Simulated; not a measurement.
Computed results, one entry a study.

```xyz
2
Lattice="3.208 0.000 0.000 -1.604 2.778 0.000 0.000 0.000 5.152" Properties=species:S:1:pos:R:3 pbc="T T T" subject="Mg (P6_3/mmc): phonon-mediated transition temperature" method="DFT PBE, scalar-relativistic, plane waves, PAW" program="unnamed code" settings_of_one_run="cutoff 420 eV, 21×21×12 k-mesh, Methfessel-Paxton occupations, smearing width 0.2 eV, 36×36×20 scattering mesh, 7×7×4 q-mesh" cost="6 runs, 6.1 min in all on 1 × NVIDIA GB200 with 16 threads of Arm Neoverse V2, shared host (the runs of this entry)" notes="The resistivity is not converged: the component that moves most changes by 14 % between the two finest meshes at 300 K. By the run’s own test λ is not converged in the fine mesh: it moves by 4 % between the two finest. The run’s transport test calls it not converged in the mesh; ρ(300 K) moves by 14 % in the component that moves most. μ* is a typed number, phonons are harmonic, and spin fluctuations are left out; at μ* = 0.13 McMillan’s formula turns 1 % in λ into about 25 % in Tc." meshes="q 7×7×4, k 21×21×12, scattering 36×36×20" coupling_constant_lambda="0.258" log_mean_phonon_energy_omega_log="20.1 meV" allen_dynes_tc_at_mu_star_0p1="0.0194 K"
Mg    0.000    1.852    1.288
Mg    1.604    0.926    3.864
```

```xyz
2
Lattice="3.571 0.000 0.000 -1.785 3.092 0.000 0.000 0.000 5.671" Properties=species:S:1:pos:R:3 pbc="T T T" subject="Tc of Tl (P6_3/mmc) from its phonons" method="DFT PBE, scalar-relativistic, plane waves, PAW" program="unnamed code" settings_of_one_run="cutoff 420 eV, 18×18×9 k-mesh, Methfessel-Paxton occupations, smearing width 0.2 eV, 36×36×20 scattering mesh, 6×6×3 q-mesh" cost="7 runs, 7.5 min in all on 1 × NVIDIA GB200 with 16 threads of Arm Neoverse V2, shared host (the runs of this entry)" notes="No spin–orbit coupling, which matters for Tl. Rows over the melting point describe no crystal. The run’s transport test calls it not converged in the mesh; ρ(300 K) moves by 4 % in the component that moves most. μ* is a typed number, phonons are harmonic, and spin fluctuations are left out; at μ* = 0.13 McMillan’s formula turns 1 % in λ into about 1.6 % in Tc." meshes="q 6×6×3, k 18×18×9, scattering 36×36×20" coupling_constant_lambda="1.05" log_mean_phonon_energy_omega_log="3.80 meV" allen_dynes_tc_at_mu_star_0p1="3.56 K" allen_dynes_tc_at_mu_star_0p13="3.06 K" anisotropic_eliashberg_tc_at_mu_star_0p1="3.45 K" anisotropic_eliashberg_tc_at_mu_star_0p13="2.9 K"
Tl    0.000    2.062    1.418
Tl    1.785    1.031    4.253
```

```xyz
4
Lattice="4.052 0.000 0.000 0.000 4.052 0.000 0.000 0.000 4.052" Properties=species:S:1:pos:R:3 pbc="T T T" subject="Tc of ScGa3 (Pm-3m) from its phonons" method="DFT PBEsol, scalar-relativistic, plane waves, PAW" program="unnamed code" settings_of_one_run="cutoff 420 eV, 12×12×12 k-mesh, Methfessel-Paxton occupations, smearing width 0.2 eV, 20×20×20 scattering mesh, 3×3×3 q-mesh" cost="4 runs, 74 s in all on 1 × NVIDIA GB200 with 16 threads of Arm Neoverse V2, shared host (the runs of this entry)" notes="By the run’s own test λ is not converged in the fine mesh: it moves by 15 % between the two finest. The run’s transport test calls it not converged in the mesh; ρ(300 K) moves by 9 % in the component that moves most. μ* is a typed number, phonons are harmonic, and spin fluctuations are left out; at μ* = 0.13 McMillan’s formula turns 1 % in λ into about 4.3 % in Tc." meshes="q 3×3×3, k 12×12×12, scattering 20×20×20" coupling_constant_lambda="0.544" log_mean_phonon_energy_omega_log="16.7 meV" allen_dynes_tc_at_mu_star_0p1="3.3 K" allen_dynes_tc_at_mu_star_0p13="2.15 K" anisotropic_eliashberg_tc_at_mu_star_0p1="2.97 K" anisotropic_eliashberg_tc_at_mu_star_0p13="1.86 K"
Sc    0.000    0.000    0.000
Ga    0.000    2.026    2.026
Ga    2.026    0.000    2.026
Ga    2.026    2.026    0.000
```

```xyz
6
Lattice="0.000 3.873 3.873 3.873 0.000 3.873 3.873 3.873 0.000" Properties=species:S:1:pos:R:3 pbc="T T T" subject="LaPt2 (Fd-3m): phonon-mediated transition temperature" method="DFT PBEsol, scalar-relativistic, plane waves, PAW" program="unnamed code" settings_of_one_run="cutoff 420 eV, 9×9×9 k-mesh, Methfessel-Paxton occupations, smearing width 0.2 eV, 12×12×12 scattering mesh, 3×3×3 q-mesh" cost="4 runs, 2.3 min in all on 1 × NVIDIA GB200 with 16 threads of Arm Neoverse V2, shared host (the runs of this entry)" notes="The program’s warnings: phonon interpolation lacks quadrupole term. The resistivity is not converged: the component that moves most changes by 23 % between the two finest meshes at 300 K. No spin–orbit coupling, which matters for Pt. By the run’s own test λ is not converged in the fine mesh: it moves by 2076 % between the two finest. The run’s transport test calls it not converged in the mesh; ρ(300 K) moves by 23 % in the component that moves most. μ* is a typed number, phonons are harmonic, and spin fluctuations are left out; with λ this near or under μ*(1 + 0.62 λ), the formulas give Tc only to its order of magnitude, or none." meshes="q 3×3×3, k 9×9×9, scattering 12×12×12" coupling_constant_lambda="0.205" log_mean_phonon_energy_omega_log="10.1 meV"
La    0.000    0.000    0.000
La    1.936    1.936    1.936
Pt    4.841    4.841    4.841
Pt    4.841    2.905    2.905
Pt    2.905    2.905    4.841
Pt    2.905    4.841    2.905
```

```xyz
5
Lattice="-2.139 2.139 5.064 2.139 -2.139 5.064 2.139 2.139 -5.064" Properties=species:S:1:pos:R:3 pbc="T T T" subject="CaAs2Pd2 (I4/mmm): phonon-mediated transition temperature" method="DFT PBEsol, scalar-relativistic, plane waves, PAW" program="unnamed code" settings_of_one_run="cutoff 420 eV, 12×12×12 k-mesh, Methfessel-Paxton occupations, smearing width 0.2 eV, 20×20×20 scattering mesh, 4×4×4 q-mesh" cost="5 runs, 6 min in all on 1 × NVIDIA GB200 with 16 threads of Arm Neoverse V2, shared host (the runs of this entry)" notes="The program’s warnings: phonon interpolation lacks quadrupole term. The resistivity is not converged: the component that moves most changes by 11 % between the two finest meshes at 300 K. By the run’s own test λ is not converged in the fine mesh: it moves by 4 % between the two finest, and by up to 7 % in the other runs. The run’s transport test calls it not converged in the mesh; ρ(300 K) moves by 11 % in the component that moves most. μ* is a typed number, phonons are harmonic, and spin fluctuations are left out; at μ* = 0.13 McMillan’s formula turns 1 % in λ into about 4.5 % in Tc." meshes="q 4×4×4, k 12×12×12, scattering 20×20×20" coupling_constant_lambda="0.535" log_mean_phonon_energy_omega_log="8.94 meV" allen_dynes_tc_at_mu_star_0p1="1.67 K" allen_dynes_tc_at_mu_star_0p13="1.07 K" anisotropic_eliashberg_tc_at_mu_star_0p1="1.64 K" anisotropic_eliashberg_tc_at_mu_star_0p13="1.09 K"
Ca    0.000    0.000    0.000
As    0.000    0.000    3.838
As    0.000    0.000    6.290
Pd    0.000    2.139    2.532
Pd    2.139    0.000    2.532
```

[Logs are printed without paths, hosts, clocks, repeated set-up lines and the standing remarks that a program may print on its own settings, such as how far it seeks lower states.]

[Hosts, paths, dates, database ids (printed as entryN), source tags and the programs' standing remarks are cut or masked in the printed files.]
